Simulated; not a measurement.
# Zr_i (6-fold void) (+1) in a 96-atom cell of ZrO2 (P2_1/c), part 2 of 2

Aim: the structure, spin and electronic states of Zr_i (6-fold void) in ZrO2 (P2_1/c) with charge +1. The model is a cell of 96 host atoms with 1 Zr put in.

Plane-wave PAW DFT, r2SCAN; relaxation and single points of a defect supercell at fixed charge in a uniform background.

So far: Starting point; Geometry, r2SCAN.

## 2. Geometry, r2SCAN (continued)

Level of this step: plane-wave PAW DFT, r2SCAN; relaxation of all atoms of a defect supercell at fixed charge in a uniform background; PAW set soft_1.

The steps of the relaxation:

```
step  energy less that of the first step (eV)  largest force component (eV/Å)
   1                                   0.0000                         16.8383
   2                                  -5.4915                          5.8586
   3                                  -8.2087                          0.9800
   4                                  -8.6957                          0.4588
   5                                  -8.7317                          0.5835
   6                                  -8.7662                          0.2825
   7                                  -8.7822                          0.1332
   8                                  -8.7864                          0.0354
   9                                  -8.7867                          0.0445
  10                                  -8.7869                          0.0081
```

The atoms that moved most (Å, from the sites as typed, ahead of the random displacement, the mean shift of all atoms taken out):

```
atom      dx      dy      dz  length
  O7   0.207  -0.184   0.282   0.395
Zr25  -0.214   0.008   0.319   0.384
 O36   0.150  -0.223  -0.099   0.287
 O34  -0.147  -0.094   0.129   0.217
Zr52   0.164  -0.024  -0.117   0.202
 O54   0.092   0.152  -0.096   0.202
Zr97   0.019  -0.001  -0.197   0.198
 O32   0.131   0.113   0.050   0.180
```

The largest force component ends at 0.0081 eV/Å, within the tolerance of 0.02 eV/Å. The energy fell by 8.79 eV, counted from the randomly displaced start.

Neighbours of Zr97 at the end:

```
atom  distance (Å)
 O36         2.124
 O54         2.162
  O9         2.181
 O35         2.193
 O53         2.259
  O7         2.361
 O32         2.482
Zr25         2.582
```

## 3. Levels and charges at this geometry

Defect states can disperse in a cell of this size, so the energy is taken again at a 2×2×2 shifted mesh, on the relaxed structure. This run also reports how far each state near the gap is spread, and the spin density at the nuclei.

The sampling is now a 2×2×2 shifted mesh.

The input, qp1_M1.point/input.yaml:

```yaml
crystal:
  checkpoint: "../qp1_M1.relax.run"
  host: checkpoint
total_charge: 1
basis:
  ecutwfc: 500
  xc_grid: 2
hamiltonian:
  xc: r2scan
  pseudopotentials: { kind: paw, paw: { folder: soft_1 } }
kpoints:
  mp_grid: { grid: [2, 2, 2], shift: [0.5, 0.5, 0.5] }
magnetization:
  spin_polarized: true
  initial_magnetization: 1
  spin_locking: { lock_magnetization: hard }
scf:
  occupations: { method: fermi_dirac, width: 0.01 }
  max_iter: 60
output:
  forces: true
  eigenvalues: true
  charged_corrections:
    epsilon: [[5.41, 0.0, 0.17], [0.0, 5.46, 0.0], [0.17, 0.0, 5.06]]
    static_epsilon: [[24.57, 0.0, 1.56], [0.0, 22.75, 0.0], [1.56, 0.0, 17.9]]
    defect_position: [0.435378, 0.017799, 0.233722]
  eigenstates: { localisation: true }
  populations: true
  efg: {}
checkpoint:
  read: "../qp1_M1.relax.run"
  write: "../qp1_M1.point.run"
  compress: false
  write_wavefunctions: false
  write_every: 100000
```

Run with:

```sh
dft run input.yaml --threads 6 --pin off --max-ram 37683MiB --backend cuda --events-out ev --progress --plain --runs-dir out
```

Numbers of over 12 decimals in the logs are rounded to 6 here.

Log:

```text
[...]
crystal.checkpoint: the structure is that of <dir>, a `relax` run, at its step 10: its result, under r2scan at a charge of 1 e; 97 atoms read, 0 with a starting moment; crystal.structure_sha256 for this input is
Zr: output.efg is read without spin–orbit coupling, which moves field gradients at and beside such atoms by some per cent and up to a factor of two; PAW files take it under magnetization.noncollinear and magnetization.spin_orbit
[...]
concurrent solve slots: 4 of 6 are kept, ahead of what memory takes: no pass of the eigensolver takes more rounds on 4
[...]
GPU FFT provider: cuFFT
GPU libraries: cuBLAS 13.8.2, cuFFT 12.4.0, cuSOLVER 12.3.4
Crystal: 97 atoms, lattice volume = 1132.759 Å³
Basis set: ecut = 500 eV, 28759 PW (Γ), exchange–correlation on 160×160×160 points (8 copies of the dense FFT grid, shifted against one another)
Bands: 487, of which v1, the nominal top of the filled ones, is band 390 counted from 1 (389 counted from 0)
Symmetry: 1 space group operations
[...]
k-points: 4 of 8 (time reversal used)
[...]
Stability of the state it starts from, as read at its close in the collinear treatment: not read, because the mixer in use, unlike msr1, does not test its closes by its own steps (another_mixer); its run was given moments
Starting moments: Σ|m| = 1 μB on 97 of 97 sites; this step starts from the density that it was given
[...]
GPU buffer pool allocated for 512000 grid points (all kernels)
[...]
SCF iter   6: F=-175029.536717 eV  HF=-175029.536717 eV  |F-HF|=1.08e-9  |Δ(HF+E_count)|=   2.84e-8  Δρ=1.10e-6 (↑1.09e-6 ↓1.10e-6)  dr2=4.40e-8  dr2_τ=6.02e-10  dr2_m=3.12e-10  M=1.000 μB ∫|m|=1.136 μB  ethr=1.28e-11  ⟨swp⟩=4.8  Hψ=10626  notcnv=0
SCF 1 converged in 6 iterations: F = -175029.536717 eV  dr2 = 4.40e-8
[...]
this state was not tested for a lower state beside it, because the mixer in use, unlike msr1, does not test its closes by its own steps (another_mixer; see scf.mixing.algorithm and scf.lower_state_search)
SCF converged after 6 iterations
Magnetization: 1.0000 μB (390.0000 up, 389.0000 down)
Absolute magnetization: 1.1488 μB (∫|ρ↑−ρ↓|, with the PAW one-centre terms)
[...]
Per-site moments (μB) at R_I (Å): [(-6.0135141825377e-6, 0.850607), (0.00675561, 0.830399), (0.00061406, 0.843503), [... 94 left out ...]
Free energy (F): -175029.536717 eV
[...]
Internal energy: -175029.536717 eV  (E = F + TS)
E sigma→0 (E₀):  -175029.536717 eV
Fermi energy:    13.962595 (↑ 14.098181, ↓ 13.931320) eV
[...]
--- Forces (eV/Å), atoms counted from 1 ---
  atom   1  Zr    -0.00018601     0.00397252    -0.00064210
  atom   2  Zr     0.00012129    -0.00049926     0.00452868
  [... 4 atoms left out ...]
  atom   7  O      0.00611299    -0.00205874     0.00678804
  [... 1 atom left out ...]
  atom   9  O     -0.00313606     0.00641669    -0.00483610
  [... 15 atoms left out ...]
  atom  25  Zr     0.00418890     0.00024895    -0.00699041
  [... 6 atoms left out ...]
  atom  32  O      0.00151284    -0.00025935     0.00231753
  [... 2 atoms left out ...]
  atom  35  O     -0.00507466    -0.00785375     0.00292748
  atom  36  O      0.00157311    -0.00229903    -0.00243067
  [... 15 atoms left out ...]
  atom  52  Zr     0.00628654     0.00151447    -0.00696727
  atom  53  O      0.00829649     0.00863674    -0.00269811
  atom  54  O      0.00073366     0.00373550     0.00189033
  [... 42 atoms left out ...]
  atom  97  Zr    -0.01053288    -0.00281402     0.01063901
  max |Σ_I F_I| component: 1.38e-3 eV/Å
--- PAW observables at the nuclei: V_zz in 10²¹ V/m², potentials from the cell's mean, atoms counted from 1 ---
  [... 12 lines on atoms farther from the defect left out ...]
  atom   7  O  V_zz =    +1.952903   η = 0.9774   by run symmetry: allowed
            electrostatic potential = -627.500500 V   contact ρ = 2155.256107 e/Å³   contact ρ_s (e/Å³): all electrons +0.004095, valence +0.002693
  [... 2 lines on atoms farther from the defect left out ...]
  atom   9  O  V_zz =    -2.104573   η = 0.9216   by run symmetry: allowed
[...]
atom  25  Zr V_zz =   -10.425813   η = 0.5342   by run symmetry: allowed
[...]
atom  32  O  V_zz =    +3.401189   η = 0.3872   by run symmetry: allowed
[...]
atom  35  O  V_zz =    -1.890276   η = 0.6668   by run symmetry: allowed
[...]
atom  36  O  V_zz =    -0.781210   η = 0.4812   by run symmetry: allowed
[...]
atom  52  Zr V_zz =    +5.725099   η = 0.9400   by run symmetry: allowed
[...]
atom  53  O  V_zz =    -2.983816   η = 0.8836   by run symmetry: allowed
[...]
atom  54  O  V_zz =    -1.768794   η = 0.3137   by run symmetry: allowed
[...]
atom  97  Zr V_zz =   +13.112585   η = 0.4646   by run symmetry: allowed
[...]
F Makov-Payne    = n/a  (the rows are of the electrons' constant alone; dft place-levels tells what screens the charge)
[...]
--- Band table (eV; the first three rows and the last of 8) ---
[...]
[... further k-points left out ...]
--- Löwdin populations: 97 sites ---
  site symbol       q [e]    m [muB]
     0     Zr     10.4403     0.0000
     1     Zr     10.5270     0.0202
  [... 4 atoms left out ...]
     6      O      6.7562    -0.0000
  [... 1 atom left out ...]
     8      O      6.7209     0.0076
  [... 15 atoms left out ...]
    24     Zr     10.7140     0.0737
  [... 6 atoms left out ...]
    31      O      6.7394     0.0062
  [... 2 atoms left out ...]
    34      O      6.7032     0.0087
    35      O      6.6674    -0.0048
  [... 15 atoms left out ...]
    51     Zr     10.6663     0.3126
    52      O      6.7062     0.0048
    53      O      6.6728     0.0060
  [... 42 atoms left out ...]
    96     Zr     11.1304     0.4042
  spilling = 0.004113 (of n_electrons = 779.000000)
```

The job ended after 30 s (1 × NVIDIA H100 80GB HBM3 with 6 threads of AMD EPYC 7R13 (Zen 3), shared host; peak memory 4 GiB).

Under r2SCAN at a 2×2×2 shifted mesh the largest force component on this structure is 0.01 eV/Å.

From eigenstates.tsv, first k-point; energies on the run's zero. The participation number counts the atoms that a state is spread over, of 97; bands count from 0.

```
spin  band  energy (eV)  occupation  participation  largest share on  share
down   383        9.928        1.00           42.7               O35   0.08
down   384        9.985        1.00           51.9               O35   0.06
down   385       10.012        1.00           39.1               O77   0.07
down   386       10.175        1.00           34.2               O89   0.05
down   387       10.205        1.00           35.0               O89   0.05
down   388       13.482        1.00            7.5              Zr97   0.29
down   389       14.390        0.00           18.3              Zr97   0.16
down   390       14.710        0.00           59.3              Zr38   0.03
down   391       14.824        0.00           55.1               Zr2   0.05
down   392       14.864        0.00           44.8              Zr50   0.06
down   393       14.960        0.00           54.4               Zr3   0.05
  up   384        9.982        1.00           53.1               O35   0.06
  up   385       10.009        1.00           38.9               O77   0.07
  up   386       10.174        1.00           33.8               O89   0.05
  up   387       10.203        1.00           35.4               O89   0.05
  up   388       13.229        1.00            7.6              Zr97   0.28
  up   389       13.546        1.00            7.3              Zr97   0.31
  up   390       14.683        0.00           57.9              Zr16   0.04
  up   391       14.748        0.00           40.7               Zr2   0.09
  up   392       14.809        0.00           57.7               Zr2   0.04
  up   393       14.929        0.00           53.5               Zr4   0.06
  up   394       14.973        0.00           51.1              Zr64   0.05
```

Under r2SCAN at the first k-point of a 2×2×2 shifted mesh, the highest filled state is spin up, spread over 7 of 97 atoms, and the lowest empty one, 0.84 eV above it, is spin down, spread over 18 of 97 atoms.

Valence electrons by atom (Löwdin), nearest atoms first, with the excess over far atoms of the same element, which can also hold differences between inequivalent host sites (the log counts sites from 0):

```
atom  distance from the centre (Å)  electrons  excess
Zr97                          0.20     11.130   0.691
 O53                          2.08      6.706  -0.010
 O35                          2.10      6.703  -0.013
  O9                          2.12      6.721   0.005
 O54                          2.23      6.673  -0.043
 O36                          2.28      6.667  -0.049
Zr25                          2.40     10.714   0.274
 O32                          2.45      6.739   0.023
```

The largest moments in the atoms' spheres: Zr97 0.16, Zr52 0.13, Zr25 0.03, O80 0.02, O54 0.01, Zr4 0.01 μB.

Isotropic hyperfine couplings from the contact spin densities (Fermi contact term with core polarisation, no dipolar part), the largest:

```
atom  isotope  distance from the centre (Å)  contact spin density (e/Å³)  A (MHz)
Zr97     91Zr                          0.20                        0.706    -43.7
Zr52     91Zr                          2.88                        0.221    -13.7
 O32      17O                          2.45                        0.130    -11.7
 O80      17O                          3.39                        0.128    -11.5
Zr25     91Zr                          2.40                       -0.140      8.7
Zr74     91Zr                          5.34                        0.111     -6.9
  O9      17O                          2.12                       0.0668     -6.0
 O55      17O                          4.84                       0.0646     -5.8
Zr51     91Zr                          3.19                      -0.0838      5.2
 Zr4     91Zr                          3.18                      -0.0762      4.7
```

From the caveats of place-levels on the r2SCAN run of this state at a 2×2×2 shifted mesh, each cut to its opening words:

- charge +1 (1 μB): it parts from the run at its places by a charge that spreads by about 1.9 Å along one vector (1.8 Å or more is wide), by the spins about the atoms, where the [...]
- charge +1 (1 μB): flagged: stability check not made

## 4. Outcome

- charge: +1
- total moment: 1.00 μB, locked in the input
- energy gained in the first finished relaxation of this state as set up: 8.79 eV, from the start as set up
- largest displacement from the places given at the start: 0.40 Å
- neighbours of Zr97: O 2.12, O 2.16, O 2.18, O 2.19, O 2.26, O 2.36 Å
- correction by place-levels, image charge and alignment (r2SCAN): 0.41 eV
- highest filled state at the first k-point: spin up, spread over 7 of 97 atoms
- lowest empty state at the first k-point: 0.84 eV above it, spin down, spread over 18 of 97 atoms
- largest contact hyperfine coupling: -44 MHz (91Zr, Zr97)

What this shows: At charge +1 the cell relaxes by 8.79 eV from its start (a figure that depends in part on that start) in its first finished relaxation; after the last one (r2SCAN) atoms stand up to 0.40 Å from the places given at the start; at the first k-point the highest filled state is spread over 7 of 97 atoms and the lowest empty one lies 0.84 eV above it. place-levels (r2SCAN) holds charge +1 at 1 μB, and puts (+2/+1) at 3.28 eV and (+1/0) at 3.74 eV above the valence top, with a gap of 4.16 eV. The energy fell by 8.787 eV from the randomly displaced start; against the sites as typed, O7 ends farthest off, by 0.40 Å, once the mean shift is taken out. Against a neutral run at the same places, place-levels reads the difference in charge as wide (1.90 Å where it is widest against the cell, wide from 1.76 Å); the carrier so read can be that of either run. What this leaves open: r2SCAN makes the gap too small and tends to spread out bound carriers.

[Logs are printed without paths, hosts, clocks, repeated set-up lines and the standing remarks that a program may print on its own settings, such as how far it seeks lower states.]

[Hosts, paths, dates, database ids (printed as entryN), source tags and the programs' standing remarks are cut or masked in the printed files.]

[A defect's name tells the site on which it was built; relaxed atoms can leave that site.]

[For some hosts the program warned that the k-mesh of the response run may be too coarse for force constants and the static dielectric constant; such warnings are not shown here.]
